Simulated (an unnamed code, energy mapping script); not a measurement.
# Spin model of TiClO from collinear orders

Wanted: the magnetic order of TiClO, its couplings and an estimate of its ordering temperature, by r²SCAN.

Program: the unnamed code. Level of theory: r²SCAN; plane waves, collinear spin, no spin–orbit coupling. Results are calculated unless marked as measured.

The database entry behind the starting cell differs from later determinations by our own check (old inner coordinates), so it need not match the best structure at ambient conditions.

In doubt: warnings of the run leave room for a lower electronic state (steps 3, 4), so energies may not be the lowest and differences between runs may mislead.

### 1. The structure

Symmetry: Pmmn, No. 59, orthorhombic system. Conventional cell: a = 3.380 Å, b = 3.790 Å, c = 8.030 Å, α = 90.00°, β = 90.00°, γ = 90.00°. Nearest to Ti lie 4 O at 1.95 to 2.26 Å and 2 Cl at 2.32 Å. Nearest to Cl lie 2 Ti at 2.32 Å. Nearest to O lie 4 Ti at 1.95 to 2.26 Å. Farther neighbours and most contacts between anions are not listed.

Structure file:

```cif
data_structure
_symmetry_space_group_name_H-M 'P 1'
_symmetry_Int_Tables_number 1
_cell_length_a 3.3800
_cell_length_b 3.7900
_cell_length_c 8.0300
_cell_angle_alpha 90.000
_cell_angle_beta 90.000
_cell_angle_gamma 90.000
_cell_volume 102.87
loop_
_atom_site_label
_atom_site_type_symbol
_atom_site_fract_x
_atom_site_fract_y
_atom_site_fract_z
_atom_site_occupancy
Ti1 Ti 0.00000 0.50000 0.12200 1
Ti2 Ti 0.50000 0.00000 0.87800 1
Cl3 Cl 0.50000 0.50000 0.32000 1
Cl4 Cl 0.00000 0.00000 0.68000 1
O5 O 0.50000 0.50000 0.93500 1
O6 O 0.00000 0.00000 0.06500 1
```

The meta-GGA has less self-interaction than a GGA and tends to give larger moments than a GGA does.

### 2. Run 1 (parallel; cell A, 6 atoms)

The parallel order is the zero of energy for this cell and mesh.

Input file input.yaml:

```yaml
crystal:
  lattice:
    - [3.38, 0.0, 0.0]
    - [0.0, 3.79, 0.0]
    - [0.0, 0.0, 8.03]
  atoms:
    - { symbol: Ti, position: [0.0, 0.5, 0.122], spin: 1.0 }
    - { symbol: Ti, position: [0.5, 0.0, 0.878], spin: 1.0 }
    - { symbol: Cl, position: [0.5, 0.5, 0.32] }
    - { symbol: Cl, position: [0.0, 0.0, 0.68] }
    - { symbol: O, position: [0.5, 0.5, 0.935] }
    - { symbol: O, position: [0.0, 0.0, 0.065] }
magnetization:
  spin_polarized: true
kpoints:
  mp_grid: { grid: [8, 7, 4] }
hamiltonian:
  xc: r2scan
scf:
  occupations: { method: fermi_dirac, width: 0.05 }
output:
  eigenvalues: true
```

On the command line:

```bash
dft run input.yaml --threads 4 --pin off --max-ram 14336MiB --backend cpu --events-out ev --progress --plain --runs-dir out
```

Numbers of over 12 decimals in the logs are rounded to 6 here.

Log:

```text
Engine: dft, aarch64-unknown-linux-gnu
Pseudopotentials: kind: paw
Pseudopotential: Ti, paw, valence charge 12, recommended cutoff 500 eV (meta_gga), Ti.paw
Pseudopotential: Cl, paw, valence charge 7, recommended cutoff 500 eV (meta_gga), Cl.paw
Pseudopotential: O, paw, valence charge 6, recommended cutoff 500 eV (meta_gga), O.paw
Functional definition: r2SCAN
  parameter k0 = 0.174
  parameter k1 = 0.065
  parameter a1 = 4.9479
  exchange = r2scan_x(k0 = k0, k1 = k1, a1 = a1)
  correlation = r2scan_c
Crystal: 6 atoms, lattice volume = 102.866 Å³
Basis set: ecut = 500 eV, 2605 PW (Γ), exchange–correlation on 100×120×240 points (64 copies of the dense FFT grid, shifted against one another)
Bands: 32, of which v1, the nominal top of the filled ones, is band 25 counted from 1 (24 counted from 0)
Symmetry: 8 space group operations
Space group: Pmmn (ITA 59), of the structure as read, at distance tolerance 4.7e-5 Å
Magnetic group: BNS 59.405 (UNI 503), of the structure as read, at distance tolerance 4.7e-5 Å
k-points: 60 of 224
Non-local potential: Ti, projectors of the file, l = 0: 3, l = 1: 2, l = 2: 3, l = 3: 1
Non-local potential: Cl, projectors of the file, l = 0: 2, l = 1: 2, l = 2: 2
Non-local potential: O, projectors of the file, l = 0: 2, l = 1: 2, l = 2: 1
PAW form: soft (Blöchl's): semilocal exchange-correlation on the pseudo side does not see the compensation charge
PAW frozen core: Ti, regenerated for the run's functional (the file was generated under x = pbe(κ = 0.804, μ = 0.219515), c = pbe(β = 0.066725))
PAW frozen core: Cl, regenerated for the run's functional (the file was generated under x = pbe(κ = 0.804, μ = 0.219515), c = pbe(β = 0.066725))
PAW frozen core: O, regenerated for the run's functional (the file was generated under x = pbe(κ = 0.804, μ = 0.219515), c = pbe(β = 0.066725))
PAW one-centre angular grid: Ti, 590 points (default); XC on 160 Gauss nodes
PAW one-centre angular grid: Cl, 302 points (default); XC on 160 Gauss nodes
PAW one-centre angular grid: O, 302 points (default); XC on 160 Gauss nodes
Initial density: superposition of atomic densities (chi_scale 0.1, normalization cell, long waves kept (reshape's long-wave potential 0.46 eV rms))
Starting moments: Σ|m| = 2 μB on 2 of 6 sites
Initial wavefunctions: pseudopotential atomic-orbital guess
Functional: x = r2scan, c = r2scan; τ floored in thin density (d = 2e-4 eV/Å³)
SCF iter   1: F=—  HF=-8325.174232 eV  |F-HF|=—  |Δ(HF+E_count)|=         —  Δρ=4.57e-2 (↑4.57e-2 ↓3.78e-2)  dr2=2.38e1  dr2_τ=1.66e-1  dr2_m=1.01e-1  M=1.986 μB ∫|m|=2.234 μB  β_m=1.00  ethr=3.10e-3  ⟨swp⟩=6.7  Hψ=16990  notcnv=0
Mixer restart at iter 1: flushing history
preconditioner: auto → Kerker (q_TF=auto, 2.419 Å⁻¹)  [metal: Δε(μ)=0.001 eV  Ē_g=7.873 eV  σ=0.050 eV  W_gap=0.01  n_scr=22 (ndim 8)  ℏωp=20.1 eV  f_vac=0.078  D(μ)=5.86/eV (n_scr^D=56)]
spin=Collinear: Kerker preconditioning applied to the charge; magnetization (m = ρ↑ − ρ↓) channel mixes plain (no charge-response kernel on spin).
SCF iter   2: F=—  HF=-8325.012565 eV  |F-HF|=—  |Δ(HF+E_count)|=   1.62e-1  Δρ=2.70e-2 (↑2.70e-2 ↓2.56e-2)  dr2=1.19e1  dr2_τ=1.82e-2  dr2_m=2.85e-2  M=2.000 μB ∫|m|=2.229 μB  β_m=1.00  ethr=3.10e-3  ⟨swp⟩=3.1  Hψ=8575  notcnv=0  defer=6  κ⁻¹=1.0e0(r=1)
SCF iter   3: F=—  HF=-8323.662225 eV  |F-HF|=—  |Δ(HF+E_count)|=    1.35e0  Δρ=1.48e-2 (↑1.38e-2 ↓1.48e-2)  dr2=2.93e0  dr2_τ=9.37e-3  dr2_m=1.72e-2  M=2.000 μB ∫|m|=2.171 μB  β_m=1.00  ethr=3.10e-3  ⟨swp⟩=4.0  Hψ=8688  notcnv=0  defer=12  κ⁻¹=4.2e-2(r=2)
SCF iter   4: F=—  HF=-8323.298609 eV  |F-HF|=—  |Δ(HF+E_count)|=   3.64e-1  Δρ=1.25e-2 (↑1.16e-2 ↓1.25e-2)  dr2=1.32e0  dr2_τ=5.90e-3  dr2_m=4.33e-3  M=2.000 μB ∫|m|=2.148 μB  β_m=1.00  ethr=3.10e-3  ⟨swp⟩=2.0  Hψ=5555  notcnv=0  defer=119  κ⁻¹=1.5e-2(r=3)
SCF iter   5: F=—  HF=-8323.194818 eV  |F-HF|=—  |Δ(HF+E_count)|=   1.04e-1  Δρ=8.97e-3 (↑8.09e-3 ↓8.97e-3)  dr2=4.25e-1  dr2_τ=2.93e-3  dr2_m=5.48e-3  M=2.000 μB ∫|m|=2.142 μB  β_m=1.00  ethr=2.65e-3  ⟨swp⟩=3.1  Hψ=6933  notcnv=0  defer=119  κ⁻¹=2.2e-3(r=4)
SCF iter   6: F=—  HF=-8323.248907 eV  |F-HF|=—  |Δ(HF+E_count)|=   5.41e-2  Δρ=5.12e-3 (↑5.12e-3 ↓5.03e-3)  dr2=1.27e-1  dr2_τ=1.12e-3  dr2_m=1.37e-3  M=2.000 μB ∫|m|=2.147 μB  β_m=1.00  ethr=8.50e-4  ⟨swp⟩=2.9  Hψ=8013  notcnv=0  defer=120  κ⁻¹=9.7e-4(r=5)
SCF iter   7: F=—  HF=-8323.243651 eV  |F-HF|=—  |Δ(HF+E_count)|=         —  Δρ=3.87e-3 (↑3.87e-3 ↓3.59e-3)  dr2=5.10e-2  dr2_τ=4.99e-4  dr2_m=6.01e-4  M=2.000 μB ∫|m|=2.148 μB  β_m=1.00  ethr=2.55e-4  ⟨swp⟩=2.1  Hψ=5994  notcnv=0  defer=120
Mixer restart at iter 7: flushing history
SCF iter   8: F=—  HF=-8323.259704 eV  |F-HF|=—  |Δ(HF+E_count)|=   1.61e-2  Δρ=2.79e-3 (↑2.79e-3 ↓2.76e-3)  dr2=3.80e-2  dr2_τ=2.70e-4  dr2_m=3.04e-5  M=2.000 μB ∫|m|=2.147 μB  β_m=1.00  ethr=1.02e-4  ⟨swp⟩=2.1  Hψ=4584  notcnv=0  defer=121  κ⁻¹=1.0e0(r=1)
[...]
SCF iter  11: F=—  HF=-8323.279799 eV  |F-HF|=—  |Δ(HF+E_count)|=   4.64e-4  Δρ=5.67e-4 (↑5.44e-4 ↓5.67e-4)  dr2=3.02e-3  dr2_τ=1.28e-5  dr2_m=7.28e-5  M=2.000 μB ∫|m|=2.145 μB  β_m=1.00  ethr=1.98e-5  ⟨swp⟩=2.3  Hψ=6427  notcnv=0  defer=121  κ⁻¹=4.9e-3(r=4)
SCF iter  12: F=—  HF=-8323.279562 eV  |F-HF|=—  |Δ(HF+E_count)|=   2.36e-4  Δρ=3.76e-4 (↑3.76e-4 ↓3.68e-4)  dr2=8.56e-4  dr2_τ=6.87e-6  dr2_m=6.59e-6  M=2.000 μB ∫|m|=2.145 μB  β_m=1.00  ethr=6.03e-6  ⟨swp⟩=2.5  Hψ=5923  notcnv=0  defer=121  κ⁻¹=3.8e-3(r=5)
SCF iter  13: F=—  HF=-8323.279390 eV  |F-HF|=—  |Δ(HF+E_count)|=   1.72e-4  Δρ=2.39e-4 (↑2.05e-4 ↓2.39e-4)  dr2=1.61e-4  dr2_τ=2.60e-6  dr2_m=4.94e-6  M=2.000 μB ∫|m|=2.145 μB  β_m=1.00  ethr=1.71e-6  ⟨swp⟩=2.6  Hψ=6574  notcnv=0  defer=121  κ⁻¹=1.6e-3(r=6)
SCF iter  14: F=—  HF=-8323.279464 eV  |F-HF|=—  |Δ(HF+E_count)|=   7.37e-5  Δρ=1.16e-4 (↑1.16e-4 ↓1.11e-4)  dr2=4.38e-5  dr2_τ=6.82e-7  dr2_m=2.53e-7  M=2.000 μB ∫|m|=2.145 μB  β_m=1.00  ethr=3.21e-7  ⟨swp⟩=2.3  Hψ=6761  notcnv=0  defer=121  κ⁻¹=4.4e-4(r=7)
SCF iter  15: F=—  HF=-8323.279493 eV  |F-HF|=—  |Δ(HF+E_count)|=   2.96e-5  Δρ=6.29e-5 (↑6.29e-5 ↓6.08e-5)  dr2=1.46e-5  dr2_τ=1.85e-7  dr2_m=7.21e-8  M=2.000 μB ∫|m|=2.145 μB  β_m=1.00  ethr=8.77e-8  ⟨swp⟩=2.2  Hψ=6008  notcnv=0  defer=121  κ⁻¹=1.1e-4(r=8)
SCF iter  16: F=—  HF=-8323.279499 eV  |F-HF|=—  |Δ(HF+E_count)|=   5.42e-6  Δρ=3.57e-5 (↑3.57e-5 ↓3.56e-5)  dr2=4.37e-6  dr2_τ=5.60e-8  dr2_m=2.82e-8  M=2.000 μB ∫|m|=2.145 μB  β_m=1.00  ethr=2.92e-8  ⟨swp⟩=2.1  Hψ=5765  notcnv=0  defer=121  κ⁻¹=3.0e-5(r=8)
SCF iter  17: F=—  HF=-8323.279499 eV  |F-HF|=—  |Δ(HF+E_count)|=   3.85e-7  Δρ=2.16e-5 (↑2.16e-5 ↓1.96e-5)  dr2=1.23e-6  dr2_τ=2.12e-8  dr2_m=1.99e-8  M=2.000 μB ∫|m|=2.145 μB  β_m=1.00  ethr=8.74e-9  ⟨swp⟩=2.5  Hψ=5388  notcnv=0  defer=121  κ⁻¹=2.5e-5(r=8)
SCF iter  18: F=—  HF=-8323.279499 eV  |F-HF|=—  |Δ(HF+E_count)|=   5.56e-7  Δρ=8.47e-6 (↑7.45e-6 ↓8.47e-6)  dr2=2.27e-7  dr2_τ=2.73e-9  dr2_m=2.40e-9  M=2.000 μB ∫|m|=2.145 μB  β_m=1.00  ethr=2.45e-9  ⟨swp⟩=2.4  Hψ=6629  notcnv=0  defer=121  κ⁻¹=6.6e-6(r=8)
SCF iter  19: F=—  HF=-8323.279500 eV  |F-HF|=—  |Δ(HF+E_count)|=   2.41e-7  Δρ=5.12e-6 (↑4.66e-6 ↓5.12e-6)  dr2=8.41e-8  dr2_τ=8.56e-10  dr2_m=1.54e-9  M=2.000 μB ∫|m|=2.145 μB  β_m=1.00  ethr=4.54e-10  ⟨swp⟩=2.3  Hψ=5906  notcnv=0  defer=121  κ⁻¹=6.4e-6(r=8)
SCF iter  20: F=-8323.279500 eV  HF=-8323.279500 eV  |F-HF|=9.78e-9  |Δ(HF+E_count)|=   1.03e-7  Δρ=2.39e-6 (↑1.87e-6 ↓2.39e-6)  dr2=1.43e-8  dr2_τ=2.29e-10  dr2_m=6.95e-10  M=2.000 μB ∫|m|=2.145 μB  ethr=1.68e-10  ⟨swp⟩=4.4  Hψ=13156  notcnv=0
SCF 1 converged in 20 iterations: F = -8323.279500 eV  dr2 = 1.43e-8
  greatest PAW one-centre occupation: 1.002 electrons in one spin orbital (limit 2), on the Ti atom at site 1 (counted from 0), in its partial waves of l = 1
the search or the solves at the SCF's close seem to have found levels that the self-consistency loop had missed (the run counts 2). By its estimate they hold under 1e-12 electrons; where the run keeps them, the occupations were computed again with them
this state was not tested for a lower state beside it, because the mixer in use, unlike msr1, does not test its closes by its own steps (another_mixer; see scf.mixing.algorithm and scf.lower_state_search)
SCF converged after 20 iterations
Magnetization: 2.0000 μB (26.0000 up, 24.0000 down)
Absolute magnetization: 2.1328 μB (∫|ρ↑−ρ↓|, with the PAW one-centre terms)
Spin contamination: 0.0075 ħ² per cell (⟨S²⟩ above its minimum at these occupations)
Per-site moments (μB) at R_I (Å): [(0.680230, 0.804166), (0.680230, 0.804166), (0.010514, 0.957143), (0.010514, 0.957143), (-0.015878, 0.804166), (-0.015878, 0.804166)]
Free energy (F): -8323.279500 eV
Harris-Foulkes:  -8323.279500 eV  (|F-HF|=9.78e-9)
Internal energy: -8323.268303 eV  (E = F + TS)
E sigma→0 (E₀):  -8323.273902 eV
Entropy (-TS):   -0.011197 eV (-1.866 meV/atom)
Fermi energy:    7.858648 eV
--- Per-component energies (eV) ---
  E_band       = -564.746935
  E_kinetic    = 1223.313853
  E_local      = -5446.832525  (includes V_loc(G=0)·N_el)
  E_nonlocal   = 166.852117
  E_hartree    = 2309.881081
  E_xc         = -543.549021
  E_vxc        = -749.590748  (∫ρ·V_xc dr)
  E_paw        = -3766.986025  (= ΣΔE_a)
  E_vpaw       = -424.179710  (= ΣTr[D̂ρ^β])
  E_aug_tail   = 0.002387  (compensation charges beyond the density's cutoff)
  E_vtau       = 45.926848  (kinetic-family band-sum trace: ∫τ·v_τ [+ j·A + Jᵃ·Aᵃ] dr)
  E_ewald      = -2265.106559
  E_core_change = -0.843610  (= ΣΔE_core)
  E_smearing   = -0.011197  (= −TS)
  E_closure    = 0.000000  (closes the sum)
  Σ components = -8323.279500   (vs F -8323.279500, Δ=0.00e0)
--- Band table (eV; the first three rows and the last of 120) ---
  k-point 0 ↑: bands = [... 21 lower, 3.4827, 3.6452, 4.0577, 6.7932, 7.0254, 7.7750, 8.5918, 9.5016, ... 3 higher]
  k-point 1 ↑: bands = [... 21 lower, 3.4506, 3.4741, 4.0396, 6.7909, 7.0387, 7.7752, 8.5915, 9.4752, ... 3 higher]
  k-point 2 ↑: bands = [... 21 lower, 3.4436, 3.4485, 4.0207, 6.7916, 7.0488, 7.7754, 8.5913, 9.4536, ... 3 higher]
  k-point 59 ↓: bands = [... 21 lower, 2.6876, 3.3653, 3.3653, 9.0736, 9.0736, 9.8883, 9.8883, 10.7084, ... 3 higher]
```

Elapsed: 31 s, on 4 threads of Arm Neoverse V2, shared host; peak memory 0.85 GiB; 1.9 min of CPU time.

Reading the cycles: dr2 is the Hartree energy of the density residual (eV), the measure of convergence; HF is the Harris–Foulkes estimate of the energy, which meets the free energy F at convergence.

Spin moment in the sphere by atom:

```csv
atom,spin moment in the sphere (μB)
Ti1,0.680
Ti2,0.680
Cl3,0.011
Cl4,0.011
O5,-0.016
O6,-0.016
```

The run ends ferromagnetic.

### 3. Order 2: compensated +−, cell A of 6 atoms

This order reverses 4 of the 4 neighbours at 3.21 Å, 0 of the 2 neighbours at 3.38 Å and 0 of the 2 neighbours at 3.79 Å, counted for an average magnetic atom.

Changes to input.yaml since step 2:

```diff
@@ -7,3 +7,3 @@
     - { symbol: Ti, position: [0.0, 0.5, 0.122], spin: 1.0 }
-    - { symbol: Ti, position: [0.5, 0.0, 0.878], spin: 1.0 }
+    - { symbol: Ti, position: [0.5, 0.0, 0.878], spin: -1.0 }
     - { symbol: Cl, position: [0.5, 0.5, 0.32] }
```

Log:

```text
[...]
Crystal: 6 atoms, lattice volume = 102.866 Å³
Basis set: ecut = 500 eV, 2605 PW (Γ), exchange–correlation on 100×120×240 points (64 copies of the dense FFT grid, shifted against one another)
Bands: 32, of which v1, the nominal top of the filled ones, is band 25 counted from 1 (24 counted from 0)
Symmetry: 4 space group operations
[...]
k-points: 60 of 224 (time reversal used)
[...]
Starting moments: Σ|m| = 2 μB on 2 of 6 sites
Starting magnetic order: antiferromagnet; an inversion exchanges its spin sublattices: spin-degenerate at every k-point
[...]
SCF iter   1: F=—  HF=-8325.198430 eV  |F-HF|=—  |Δ(HF+E_count)|=         —  Δρ=4.20e-2 (↑4.20e-2 ↓4.20e-2)  dr2=2.41e1  dr2_τ=1.67e-1  dr2_m=8.36e-2  M=-0.000 μB ∫|m|=1.952 μB  β_m=0.30  ethr=3.10e-3  ⟨swp⟩=6.7  Hψ=17236  notcnv=0
[...]
SCF iter  20: F=-8323.272765 eV  HF=-8323.272765 eV  |F-HF|=2.29e-9  |Δ(HF+E_count)|=   4.49e-8  Δρ=2.60e-6 (↑2.60e-6 ↓2.60e-6)  dr2=2.40e-8  dr2_τ=3.34e-10  dr2_m=7.07e-10  M=0.000 μB ∫|m|=2.155 μB  ethr=6.62e-11  ⟨swp⟩=4.2  Hψ=13178  notcnv=0
SCF 1 converged in 20 iterations: F = -8323.272765 eV  dr2 = 2.40e-8
[...]
WARN: an SCF from ferromagnetic starting moments (-1.00, -1.00, 0.00, 0.00, 0.00, 0.00 Bohr magnetons, atom by atom) was not made, by what the run has read of turns of its moments that order reads lower: the deck asks for what bars it, or types moments that do (magnetization.spin_polarized, in the input reference, names some of the keys), or the run goes by scf.lower_state_search: light, the default, which as a rule tries one only behind a close that has lost an order of both signs, or on which an open d or half-filled 4f shell of a PAW file has lost a moment that was set nearer to Hund's than to what is left; [rest of the remark cut]
[...]
SCF converged after 20 iterations
Magnetization: 0.0000 μB (25.0000 up, 25.0000 down)
Absolute magnetization: 2.1342 μB (∫|ρ↑−ρ↓|, with the PAW one-centre terms)
[...]
Per-site moments (μB) at R_I (Å): [(0.669255, 0.804166), (-0.669255, 0.804166), (0.011321, 0.957143), (-0.011321, 0.957143), (0.044064, 0.804166), (-0.044064, 0.804166)]
Free energy (F): -8323.272765 eV
[...]
Internal energy: -8323.267522 eV  (E = F + TS)
E sigma→0 (E₀):  -8323.270143 eV
Entropy (-TS):   -0.005243 eV (-0.874 meV/atom)
Fermi energy:    7.914210 eV
[...]
--- Band table (eV; the first three rows and the last of 120) ---
  k-point 0 ↑: bands = [... 21 lower, 3.4726, 3.6865, 4.0479, 6.8866, 8.0116, 9.0832, 9.3080, 9.5948, ... 3 higher]
  k-point 1 ↑: bands = [... 21 lower, 3.4690, 3.4956, 4.0292, 6.8930, 8.0118, 9.0830, 9.3028, 9.5855, ... 3 higher]
  k-point 2 ↑: bands = [... 21 lower, 3.4350, 3.4616, 4.0095, 6.8995, 8.0120, 9.0828, 9.2987, 9.5765, ... 3 higher]
  k-point 59 ↓: bands = [... 21 lower, 2.6882, 3.3383, 3.3898, 7.7542, 8.5504, 9.0304, 9.2889, 9.8528, ... 3 higher]
```

Run time: 44 s. Hardware: 4 threads; peak memory 0.8 GiB; 2.9 min of CPU time.

Spin moment in the sphere by atom:

```csv
atom,spin moment in the sphere (μB)
Ti1,0.669
Ti2,-0.669
Cl3,0.011
Cl4,-0.011
O5,0.044
O6,-0.044
```

The run ends antiferromagnetic, 1.88 meV a magnetic atom above the parallel order of its cell (energies taken at zero occupation width, not the printed F).

### 4. Run 3 (parallel; cell B, 12 atoms)

A new cell needs its own zero of energy.

Input file input.yaml:

```yaml
crystal:
  lattice:
    - [0.0, 3.79, 0.0]
    - [6.76, 0.0, 0.0]
    - [-3.38, 0.0, -8.03]
  atoms:
    - { symbol: Ti, position: [0.5, 0.939, 0.878], spin: 1.0 }
    - { symbol: Ti, position: [0.5, 0.439, 0.878], spin: 1.0 }
    - { symbol: Ti, position: [0.0, 0.811, 0.122], spin: 1.0 }
    - { symbol: Ti, position: [0.0, 0.311, 0.122], spin: 1.0 }
    - { symbol: Cl, position: [0.5, 0.09, 0.68] }
    - { symbol: Cl, position: [0.5, 0.59, 0.68] }
    - { symbol: Cl, position: [0.0, 0.66, 0.32] }
    - { symbol: Cl, position: [0.0, 0.16, 0.32] }
    - { symbol: O, position: [0.5, 0.7825, 0.065] }
    - { symbol: O, position: [0.5, 0.2825, 0.065] }
    - { symbol: O, position: [0.0, 0.9675, 0.935] }
    - { symbol: O, position: [0.0, 0.4675, 0.935] }
magnetization:
  spin_polarized: true
kpoints:
  mp_grid: { grid: [7, 4, 4] }
hamiltonian:
  xc: r2scan
scf:
  occupations: { method: fermi_dirac, width: 0.05 }
output:
  eigenvalues: true
```

Log:

```text
[...]
Crystal: 12 atoms, lattice volume = 205.732 Å³
Basis set: ecut = 500 eV, 5209 PW (Γ), exchange–correlation on 120×200×256 points (64 copies of the dense FFT grid, shifted against one another)
Bands: 64, of which v1, the nominal top of the filled ones, is band 50 counted from 1 (49 counted from 0)
Symmetry: 16 space group operations
[...]
k-points: 28 of 112
[...]
k-point 0 ↑: bands = [... 46 lower, 3.6453, 4.0577, 6.7932, 7.0254, 7.7509, 7.7509, 7.7749, 8.2397, ... 10 higher]
  k-point 1 ↑: bands = [... 46 lower, 3.6254, 4.0396, 6.7909, 7.0387, 7.7514, 7.7514, 7.7752, 8.2352, ... 10 higher]
  k-point 2 ↑: bands = [... 46 lower, 3.6250, 4.0207, 6.7916, 7.0488, 7.7518, 7.7518, 7.7754, 8.2308, ... 10 higher]
  k-point 27 ↓: bands = [... 46 lower, 3.4192, 3.5329, 9.2828, 9.3157, 9.3527, 9.3998, 9.7248, 9.7546, ... 10 higher]
[key lines of the parts left out:]
SCF converged after 21 iterations
Magnetization: 4.0000 μB (52.0000 up, 48.0000 down)
Free energy (F): -16646.558970 eV
Fermi energy:    7.858645 eV
```

Run time: 63 s. Hardware: 4 threads; peak memory 1.6 GiB; 4 min of CPU time.

The run ends ferromagnetic. For each magnetic atom its energy differs from the parallel run of the first cell by 0.01 meV, an error that one common reference would have brought in.

### 5. Compensated +−+− start in cell B (12 atoms)

This order reverses 2 of the 4 neighbours at 3.21 Å, 2 of the 2 neighbours at 3.38 Å and 0 of the 2 neighbours at 3.79 Å, counted for an average magnetic atom.

Changes to input.yaml since step 4:

```diff
@@ -7,5 +7,5 @@
     - { symbol: Ti, position: [0.5, 0.939, 0.878], spin: 1.0 }
-    - { symbol: Ti, position: [0.5, 0.439, 0.878], spin: 1.0 }
+    - { symbol: Ti, position: [0.5, 0.439, 0.878], spin: -1.0 }
     - { symbol: Ti, position: [0.0, 0.811, 0.122], spin: 1.0 }
-    - { symbol: Ti, position: [0.0, 0.311, 0.122], spin: 1.0 }
+    - { symbol: Ti, position: [0.0, 0.311, 0.122], spin: -1.0 }
     - { symbol: Cl, position: [0.5, 0.09, 0.68] }
```

Log:

```text
[...]
Crystal: 12 atoms, lattice volume = 205.732 Å³
Basis set: ecut = 500 eV, 5209 PW (Γ), exchange–correlation on 120×200×256 points (64 copies of the dense FFT grid, shifted against one another)
Bands: 64, of which v1, the nominal top of the filled ones, is band 50 counted from 1 (49 counted from 0)
Symmetry: 4 space group operations
[...]
k-points: 40 of 112
[...]
k-point 0 ↑: bands = [... 46 lower, 3.6748, 4.0292, 7.1249, 7.3281, 7.9023, 8.3212, 8.6091, 9.0053, ... 10 higher]
  k-point 1 ↑: bands = [... 46 lower, 3.6405, 4.0100, 7.1230, 7.3382, 7.9021, 8.3177, 8.6033, 8.9996, ... 10 higher]
  k-point 2 ↑: bands = [... 46 lower, 3.6401, 3.9897, 7.1234, 7.3459, 7.9018, 8.3142, 8.5976, 8.9944, ... 10 higher]
  k-point 39 ↓: bands = [... 46 lower, 3.4480, 3.4832, 7.3420, 7.3857, 8.8290, 8.8711, 9.1110, 9.1336, ... 10 higher]
[key lines of the parts left out:]
SCF converged after 20 iterations
Magnetization: 0.0000 μB (50.0000 up, 50.0000 down)
Free energy (F): -16646.720366 eV
Fermi energy:    7.711361 eV
```

Run time: 50 s. Hardware: 4 threads; peak memory 1.7 GiB.

The run ends antiferromagnetic, 42.77 meV a magnetic atom below the parallel order of its cell (energies taken at zero occupation width, not the printed F).

(Continued in part 2 of 2.)

[Logs and program files are shortened in this print: banners, set-up blocks, solver, clock and traceback lines can be left out without a mark of their own.]

[Logs are printed without paths, hosts, clocks, repeated set-up lines and the standing remarks that a program may print on its own settings, such as how far it seeks lower states.]

[Hosts, paths, dates, database ids (printed as entryN), source tags and the programs' standing remarks are cut or masked in the printed files.]

[Where a cell is said to come from a database of computed structures, the database is the Materials Project.]
